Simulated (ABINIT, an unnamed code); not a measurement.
# CaC2 (C2/c): G0W0 with ABINIT, start to end, part 2 of 2

Aim: the G0W0 gap of CaC2 (C2/c) on PBEsol, step by step.

ABINIT 10.8.3; PBEsol and many-body steps on it, plane waves. Known limits of the many-body steps: not at the basis limit; coarse k mesh.

So far. Step 2 (Ground state): The gap is indirect, with the least direct gap 0.68 eV higher. Step 3 (Empty states on the mesh, 4×4×2 mesh, 336 bands): On this mesh the gap is 1.892 eV.

## Step 4: Screening, 4×4×2 mesh, 306 bands, screening to 217.7 eV

The RPA dielectric matrix is built and inverted for each q.

This step: RPA screening on PBEsol, plane waves, norm-conserving pseudopotentials.

run.abi

```
acell 3*1.0 Angstrom
rprim 
  3.297827767800 -2.081286146600 0.000000000000
  3.297827767800 2.081286146600 0.000000000000
  -2.197991370000 0.000000000000 7.049379776000
ntypat 2
znucl 20 6
natom 6
typat 1 1 2 2 2 2
xred 
  0.174515950000 0.825484050000 0.750000000000
  0.825484050000 0.174515950000 0.250000000000
  0.420705100000 0.139672800000 0.560116910000
  0.860327200000 0.579294900000 0.939883090000
  0.139672800000 0.420705100000 0.060116910000
  0.579294900000 0.860327200000 0.439883090000
pp_dirpath "pseudos"
pseudos "Ca.upf, C.upf"
ecut 37
ngkpt 4 4 2
nshiftk 1
shiftk 0 0 0
kptopt 1
chksymbreak 0
istwfk *1
occopt 1
irdwfk 1
optdriver 3
nband 306
ecuteps 8
inclvkb 2
awtr 1
symchi 1
indata_prefix "in"
outdata_prefix "out"
tmpdata_prefix "tmp"
```

Launch:

```console
$ OMP_NUM_THREADS=1 mpirun -n 8 abinit run.abi > log
```

Numbers of over 12 decimals in the logs are rounded to 6 here.

The log of the run:

```text
.Version 10.8.3 of ABINIT. v10.8.2 released Aug 2026.

 Symmetries : space group C2/c (# 15); Bravais mC (1-face-center monocl.)
[... echo of the input left out ...]
== DATASET  1 ==================================================================
-   mpi_nproc: 8, omp_nthreads: 1 (-1 if OMP is not activated)

--- !DatasetInfo
iteration_state: {dtset: 1, }
dimensions: {natom: 6, nkpt: 14, mband: 306, nsppol: 1, nspinor: 1, nspden: 1, mpw: 7050, }
cutoff_energies: {ecut:  37.0, pawecutdg:  -1.0, }
electrons: {nelect:   3.60000000E+01, charge:   0.00000000E+00, occopt:   1.00000000E+00, tsmear:   1.00000000E-02, }

 SCREENING: Calculation of the susceptibility and dielectric matrices

 Based on a program developped by R.W. Godby, V. Olevano, G. Onida, and L. Reining.
 Incorporated in ABINIT by V. Olevano, G.-M. Rignanese, and M. Torrent.
.Using double precision arithmetic ; gwpc =  8

[... cell and pseudopotentials left out ...]
--------------------------------------------------------------------------------

 ==== K-mesh for the wavefunctions ====
 Number of points in the irreducible wedge :    14
[... list of points left out ...]
 Together with  4 symmetry operations and time-reversal symmetry
 yields    32 points in the full Brillouin Zone.

 ==== Q-mesh for the screening function ====
 Number of points in the irreducible wedge :    14
[... list of points left out ...]
 Together with  4 symmetry operations and time-reversal symmetry
 yields    32 points in the full Brillouin Zone.

 setmesh: FFT mesh size selected  =    30x   30x   54
          total number of points  =        48600

 vcoul_init : cutoff-mode = AUXILIARY_FUNCTION
 q-points for optical limit:   1
     1)      0.000010    0.000020    0.000030

- screening: taking advantage of time-reversal symmetry
- Maximum band index for partially occupied states nbvw = 18
- Remaining bands to be divided among processors   nbcw = 288
- Number of bands treated by each node ~36

 Number of electrons calculated from density =   36.0000; Expected =   36.0000
 average of density, n =  0.055127
 r_s =    1.6300
 omega_plasma =   22.6484 [eV]

 calculating chi0 at frequencies [eV] :
  1    0.000000E+00    0.000000E+00
  2    0.000000E+00    2.264844E+01

--------------------------------------------------------------------------------
  q-point number  1        q = ( 0.000000, 0.000000, 0.000000) [r.l.u.]
--------------------------------------------------------------------------------
[... chi0 elements left out ...]
 For q-point:  0.000010 0.000020 0.000030
  dielectric constant =   3.8398
  dielectric constant without local fields =   4.6519

  Average fulfillment of the sum rule on Im[epsilon] for q-point    1 :     82.11  [%]
[... wings left out ...]
  q-point number  2        q = ( 0.250000, 0.000000, 0.000000) [r.l.u.]
--------------------------------------------------------------------------------
[... chi0 elements left out ...]
  Average fulfillment of the sum rule on Im[epsilon] for q-point    2 :     84.50  [%]

 [... 12 further q-points ...]
```

This step gave:

```yaml
eps_infinity_with_local_fields_on_this_mesh_along_the_program_s_q_direction: 3.840
the_same_without_local_fields: 4.652
plasma_frequency: 22.65 eV
plane_waves_in_the_screening_matrix: 695
```

Local fields lower ε∞ by 17 %. On a Γ-centred mesh this coarse the value itself is usually too large, while a short band sum pulls it down.

## Step 5: Self-energy, 4×4×2 mesh, 306 bands, screening to 217.7 eV

The self-energy is evaluated for the states that the input lists, and the levels follow from it, in one-shot runs by the linearised quasiparticle equation.

This step: G0W0 on PBEsol, plane waves, norm-conserving pseudopotentials.

Changes to run.abi since step 4:

```diff
@@ -27,8 +27,19 @@
 irdwfk 1
-optdriver 3
+optdriver 4
 nband 306
+gwcalctyp 0
+ecutsigx 37
+symsigma 1
+nkptgw 3
+kptgw 
+  -0.2500000000 0.2500000000 0.0000000000
+  0.5000000000 0.5000000000 0.0000000000
+  0.0000000000 0.0000000000 0.0000000000
+bdgw 
+  17 20
+  17 20
+  17 20
 ecuteps 8
-inclvkb 2
-awtr 1
-symchi 1
+irdscr 1
+ppmodel 1
 indata_prefix "in"
```

The log of the run:

```text
.Version 10.8.3 of ABINIT. v10.8.2 released Aug 2026.

 Symmetries : space group C2/c (# 15); Bravais mC (1-face-center monocl.)
[... echo of the input left out ...]
== DATASET  1 ==================================================================
-   mpi_nproc: 8, omp_nthreads: 1 (-1 if OMP is not activated)

--- !DatasetInfo
iteration_state: {dtset: 1, }
dimensions: {natom: 6, nkpt: 14, mband: 306, nsppol: 1, nspinor: 1, nspden: 1, mpw: 7050, }
cutoff_energies: {ecut:  37.0, pawecutdg:  -1.0, }
electrons: {nelect:   3.60000000E+01, charge:   0.00000000E+00, occopt:   1.00000000E+00, tsmear:   1.00000000E-02, }

 SIGMA: Calculation of the GW corrections

 Based on a program developped by R.W. Godby, V. Olevano, G. Onida, and L. Reining.
 Incorporated in ABINIT by V. Olevano, G.-M. Rignanese, and M. Torrent.
.Using double precision arithmetic ; gwpc =  8

[... cell and pseudopotentials left out ...]
--------------------------------------------------------------------------------

 ==== K-mesh for the wavefunctions ====
 Number of points in the irreducible wedge :    14
[... list of points left out ...]
 Together with  4 symmetry operations and time-reversal symmetry
 yields    32 points in the full Brillouin Zone.

 ==== Q-mesh for screening function ====
 Number of points in the irreducible wedge :    14
[... list of points left out ...]
 Together with  4 symmetry operations and time-reversal symmetry
 yields    32 points in the full Brillouin Zone.

 vcoul_init : cutoff-mode = AUXILIARY_FUNCTION
 q-points for optical limit:   1
     1)      0.000010    0.000020    0.000030
 setmesh: FFT mesh size selected  =    45x   45x   80
          total number of points  =       162000

 Number of electrons calculated from density =   36.0000; Expected =   36.0000
 average of density, n =  0.055127
 r_s =    1.6300
 omega_plasma =   22.6484 [eV]

 === KS Band Gaps ===
  >>>> For spin  1
   Minimum direct gap =   2.5918 [eV], located at k-point      :   0.5000  0.5000  0.0000
   Fundamental gap    =   1.8920 [eV], Top of valence bands at :  -0.2500  0.2500  0.0000
                                       Bottom of conduction at :   0.5000  0.5000  0.0000
 SIGMA fundamental parameters:
 PLASMON POLE MODEL  1
 number of plane-waves for SigmaX                 7007
 number of plane-waves for SigmaC and W            695
 number of plane-waves for wavefunctions          7007
 number of bands                                   306
 number of independent spin polarizations            1
 number of spinorial components                      1
 number of k-points in IBZ                          14
 number of q-points in IBZ                          14
 number of symmetry operations                       4
 number of k-points in BZ                           32
 number of q-points in BZ                           32
 number of frequencies for dSigma/dE                 9
 frequency step for dSigma/dE [eV]                0.25
 number of omega for Sigma on real axis              0
 max omega for Sigma on real axis  [eV]           0.00
 zcut for avoiding poles [eV]                     0.10

 EPSILON^-1 parameters (SCR file):
 dimension of the eps^-1 matrix on file            695
 dimension of the eps^-1 matrix used               695
 number of plane-waves for wavefunctions          7007
 number of bands                                   306
 number of q-points in IBZ                          14
 number of frequencies                               2
 number of real frequencies                          1
 number of imag frequencies                          1

 matrix elements of self-energy operator (all in [eV])

 Perturbative Calculation

--- !SelfEnergy_ee
iteration_state: {dtset: 1, }
kpoint     : [  -0.250,    0.250,    0.000, ]
spin       : 1
KS_gap     :    4.182
QP_gap     :    6.382
Delta_QP_KS:    2.200
data: !SigmaeeData |
     Band     E0 <VxcDFT>   SigX SigC(E0)      Z dSigC/dE  Sig(E)    E-E0       E
       17   2.215 -14.219 -18.194   2.666   0.775  -0.291 -15.233  -1.014   1.201
       18   2.598 -14.613 -18.591   2.730   0.774  -0.291 -15.579  -0.966   1.631
       19   6.780 -12.227  -6.836  -3.859   0.806  -0.241 -10.993   1.233   8.013
       20   7.168 -12.344  -6.782  -4.018   0.804  -0.243 -11.103   1.242   8.410

--- !SelfEnergy_ee
iteration_state: {dtset: 1, }
kpoint     : [   0.500,    0.500,    0.000, ]
spin       : 1
KS_gap     :    2.592
QP_gap     :    4.696
Delta_QP_KS:    2.104
data: !SigmaeeData |
     Band     E0 <VxcDFT>   SigX SigC(E0)      Z dSigC/dE  Sig(E)    E-E0       E
       17   1.801 -14.042 -18.383   2.978   0.771  -0.296 -15.094  -1.052   0.749
       18   1.898 -13.829 -18.124   2.891   0.774  -0.292 -14.916  -1.087   0.811
       19   4.490 -10.608  -6.083  -3.285   0.820  -0.220  -9.591   1.017   5.507
       20   7.751 -12.469  -6.935  -4.006   0.800  -0.251 -11.247   1.223   8.973

--- !SelfEnergy_ee
iteration_state: {dtset: 1, }
kpoint     : [   0.000,    0.000,    0.000, ]
spin       : 1
KS_gap     :    3.505
QP_gap     :    5.769
Delta_QP_KS:    2.264
data: !SigmaeeData |
     Band     E0 <VxcDFT>   SigX SigC(E0)      Z dSigC/dE  Sig(E)    E-E0       E
       17   2.054 -13.902 -17.963   2.769   0.775  -0.290 -14.904  -1.002   1.052
       18   2.194 -13.944 -16.710   1.472   0.781  -0.281 -14.954  -1.010   1.184
       19   5.699 -11.718  -6.543  -3.634   0.814  -0.229 -10.464   1.254   6.953
       20   6.553 -12.815  -7.266  -3.799   0.807  -0.239 -11.402   1.413   7.966

== END DATASET(S) ==============================================================
================================================================================

 -outvars: echo values of variables after computation  --------
           etotal      0.0000000000E+00
            nband         306
             nkpt          14
          spgroup          15
 [... the other variables as echoed above ...]

 Calculation completed.
```

Numbers from this step:

* G0W0 gap on the points computed: 3.876 eV
* starting gap on the mesh: 1.892 eV
* k of the valence top: -0.25, 0.25, 0
* k of the conduction bottom: 0.5, 0.5, 0
* Z at the valence top: 0.774
* Z at the conduction bottom: 0.82
* least direct G0W0 gap on the computed points: 4.696 eV

The gap on the mesh goes from 1.89 eV to 3.88 eV, a correction of +1.98 eV. The start differs from the 1.92 eV found before because the two sample other k points.

Limits: finite bands, cutoff and mesh; coarse k mesh. v1 is the top filled band, c1 the lowest empty one. Levels before and after the correction, in eV, zero at the valence-band top of each column:

```tsv
	conduction bottom	valence top
Kohn-Sham	1.89	0.00
G0W0	3.88	0.00
```

```tsv
	level	energy (eV)
Kohn-Sham	(-0.25 0.25 0) v2	-0.383
Kohn-Sham	(-0.25 0.25 0) v1	0.000
Kohn-Sham	(-0.25 0.25 0) c1	4.182
Kohn-Sham	(-0.25 0.25 0) c2	4.570
Kohn-Sham	(0.5 0.5 0) v2	-0.797
Kohn-Sham	(0.5 0.5 0) v1	-0.700
Kohn-Sham	(0.5 0.5 0) c1	1.892
Kohn-Sham	(0.5 0.5 0) c2	5.153
G0W0	(-0.25 0.25 0) v2	-0.430
G0W0	(-0.25 0.25 0) v1	0.000
G0W0	(-0.25 0.25 0) c1	6.382
G0W0	(-0.25 0.25 0) c2	6.779
G0W0	(0.5 0.5 0) v2	-0.882
G0W0	(0.5 0.5 0) v1	-0.820
G0W0	(0.5 0.5 0) c1	3.876
G0W0	(0.5 0.5 0) c2	7.342
```

## Step 7: Summary of results

- PBEsol gap: 1.92 eV, indirect
- G0W0 gap on the mesh: 3.88 eV
- GW settings: 4×4×2 mesh, 306 bands, screening to 217.7 eV, Godby-Needs plasmon pole
- known limits: not at the basis limit; coarse k mesh

In words: G0W0 moves the gap on the mesh from 1.89 eV to 3.88 eV (+1.98 eV), with Z of 0.77 and 0.82 at the edges. Local fields lower the RPA ε∞ on this mesh from 4.65 to 3.84; a Γ-centred mesh this coarse tends to raise both, most where the direct gap is narrow, while a short band sum lowers them. Only 3 of the mesh's irreducible points were corrected, so a valley elsewhere could overtake. Bands and cutoff are finite, so the gap is not at the basis limit. The miss can reach some tenths of an eV and take either sign; the mesh is an error of its own. In the G0W0 run levels were corrected at 3 k points alone, so a gap called «on the mesh» is the least over those, and an edge elsewhere would be missed. The 4×4×2 mesh is coarse for this cell, which bears on the long-range parts of exchange and screening.

[Paths, hosts, dates, memory and timing lines, banners, echoed tables and standing remarks are left out of the program output.]

[Logs are printed without paths, hosts, clocks, repeated set-up lines and the standing remarks that a program may print on its own settings, such as how far it seeks lower states.]

[Runs of the session that timed out or met a known fault of the program may be left out.]

[Hosts, paths, dates, database ids (printed as entryN), source tags and the programs' standing remarks are cut or masked in the printed files.]

[G0W0 gaps are taken among the corrected bands and points alone; a level outside them can change the order at an edge.]

[Where the unnamed code stands beside ABINIT at settings called matched, ABINIT's density can come from a denser mesh and the files from another edition; pairs whose starting gaps differed by over 0.03 eV were left out, so agreement reads better than it is.]
